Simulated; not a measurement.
## CsI (Pm-3m): the cell at rest

Task: relax CsI (Pm-3m) tightly.

Main program and level: unnamed code; DFT PBEsol, scalar-relativistic, plane waves, PAW.

Most raw output is cut from this account.

## Step 1: Starting point

It takes space group Pm-3m (No. 221, cubic). The conventional cell has a = 4.567 Å, b = 4.567 Å, c = 4.567 Å, α = 90.00°, β = 90.00°, γ = 90.00°. Cs has 8 I at 3.95 Å nearest. I has 8 Cs at 3.95 Å nearest. Farther neighbours and most contacts between anions are not listed.

## Step 2: A coarse first look

First a cheap look: the gap decides the mesh and the occupations, the pressure tells how far the cell has to move.

input.yaml

```yaml
crystal:
  lattice:
    - [4.5667, 0.0, 0.0]
    - [0.0, 4.5667, 0.0]
    - [0.0, 0.0, 4.5667]
  atoms:
    - { symbol: Cs, position: [0.0, 0.0, 0.0] }
    - { symbol: I, position: [0.5, 0.5, 0.5] }
kpoints:
  mp_grid: { grid: [4, 4, 4] }
hamiltonian:
  xc: pbesol
scf:
  occupations: { method: gaussian, width: 0.1 }
output:
  forces: true
  stress: true
  eigenvalues: true
```

On the command line:

```
$ dft run input.yaml --threads 4 --pin off --max-ram 7168MiB --backend cpu --events-out ev --progress --plain --runs-dir out
```

Wall time 1 s (4 threads of Intel Xeon 6975P-C (Granite Rapids), shared host); peak memory 0.4 GiB.

A gap read on the k-mesh alone can miss the band edges.

Numbers from this step:

* pressure: -0.4370 GPa
* gap on the k-mesh: 3.714 eV
* volume per atom: 47.62 Å³
* direct gap on mesh: 3.801 eV

The coarse mesh shows a gap of 3.71 eV and a pressure of -0.4 GPa.

## Step 3: Relaxation

Harmonic phonons are second derivatives at a point where the forces vanish, and they are wanted at zero stress, so atoms and cell are relaxed first.

input.yaml, the sections that differ from step 2:

```yaml
kpoints:
  mp_grid: { grid: [6, 6, 6] }
scf:
  occupations: { method: gaussian, width: 0.02 }
relax:
  adjacent_minimum: "off"
  f_tol: 0.005
  max_steps: 80
  cell: { stress_tol: 0.05 }
# crystal, hamiltonian, output: as in step 2
```

It took 5.7 s on 4 threads; peak memory 0.44 GiB; 11 s of CPU time.

The steps of the relaxation:

```
step  energy less that of the first step (eV)  largest force component (eV/Å)  pressure (GPa)  volume (Å³)
   1                                   0.0000                          0.0000           -0.45        95.24
   2                                  -0.0030                          0.0000           -0.32        94.02
   3                                  -0.0056                          0.0000            0.03        91.33
  4*                                  -0.0054                          0.0000            0.03        91.33
```

Relaxation steps marked * repeat the geometry before them on a plane-wave basis chosen anew for their cell, so energy and pressure can jump there.

Forces are held to the 48 operations that the run works with; a distortion that breaks them can't arise in this run.

```
conventional cell, symmetrised  before  after  change
                         a (Å)   4.567  4.503  -1.4 %
                         b (Å)   4.567  4.503  -1.4 %
                         c (Å)   4.567  4.503  -1.4 %
              volume (Å³/atom)   47.62  45.66  -4.1 %
```

Final coordinates:

```cif
data_structure
_symmetry_space_group_name_H-M 'P 1'
_symmetry_Int_Tables_number 1
_cell_length_a 4.5033
_cell_length_b 4.5033
_cell_length_c 4.5033
_cell_angle_alpha 90.000
_cell_angle_beta 90.000
_cell_angle_gamma 90.000
_cell_volume 91.33
loop_
_atom_site_label
_atom_site_type_symbol
_atom_site_fract_x
_atom_site_fract_y
_atom_site_fract_z
_atom_site_occupancy
Cs1 Cs 0.00000 0.00000 0.00000 1
I2 I 0.50000 0.50000 0.50000 1
```

This step gave:

```
pressure           : 0.03244 GPa
gap on the k-mesh  : 3.854 eV
volume per atom    : 45.66 Å³
direct gap on mesh : 3.932 eV
```

In this step the volume went from 47.62 to 45.66 Å³/atom.

## Step 4: Tight relaxation

Phonons need a cell at rest on their own settings, so the relaxation is repeated with tight tolerances on forces and stress on the k mesh and occupations of the first response run.

input.yaml, the sections that differ from step 3:

```yaml
crystal:
  lattice:
    - [4.5033237172, 0.0, 0.0]
    - [0.0, 4.5033237172, 0.0]
    - [0.0, 0.0, 4.5033237172]
  atoms:
    - { symbol: Cs, position: [0.0, 0.0, 0.0] }
    - { symbol: I, position: [0.5, 0.5, 0.5] }
scf:
  occupations: { method: fixed }
relax:
  adjacent_minimum: "off"
  f_tol: 0.001
  max_steps: 60
  cell: { stress_tol: 0.01 }
# kpoints, hamiltonian, output: as in step 3
```

Run time: 5.6 s. Hardware: 4 threads; peak memory 0.4 GiB.

Little changed from the start: no atom moved by 0.005 Å and no cell edge by 0.1 %.

Numbers from this step:

```yaml
pressure: 2.06e-5 GPa
gap_on_the_k_mesh: 3.845 eV
volume_per_atom: 45.78 Å³
direct_gap_on_mesh: 3.924 eV
```

The forces vanish by symmetry and the pressure is 0.000 GPa, within the tolerances set. The cell now holds 45.78 Å³/atom.

## Step 5: What came out

```
space group after relaxation (within 0.01 Å) : Pm-3m
lattice constant a                           : 4.507 Å
lattice constant b                           : 4.507 Å
lattice constant c                           : 4.507 Å
volume per atom                              : 45.8 Å³
gap on the k-mesh                            : 3.85 eV
```

What this shows: The forces vanish by symmetry and the pressure is 0.000 GPa, within the tolerances set. The cell now holds 45.78 Å³/atom. The relaxation keeps the symmetry of its start, so it says nothing on stability against lower symmetry. Spin-orbit coupling is left out, which can matter for the heavy elements here.

[Logs are printed without paths, hosts, clocks, repeated set-up lines and the standing remarks that a program may print on its own settings, such as how far it seeks lower states.]

[Hosts, paths, dates, database ids (printed as entryN), source tags and the programs' standing remarks are cut or masked in the printed files.]
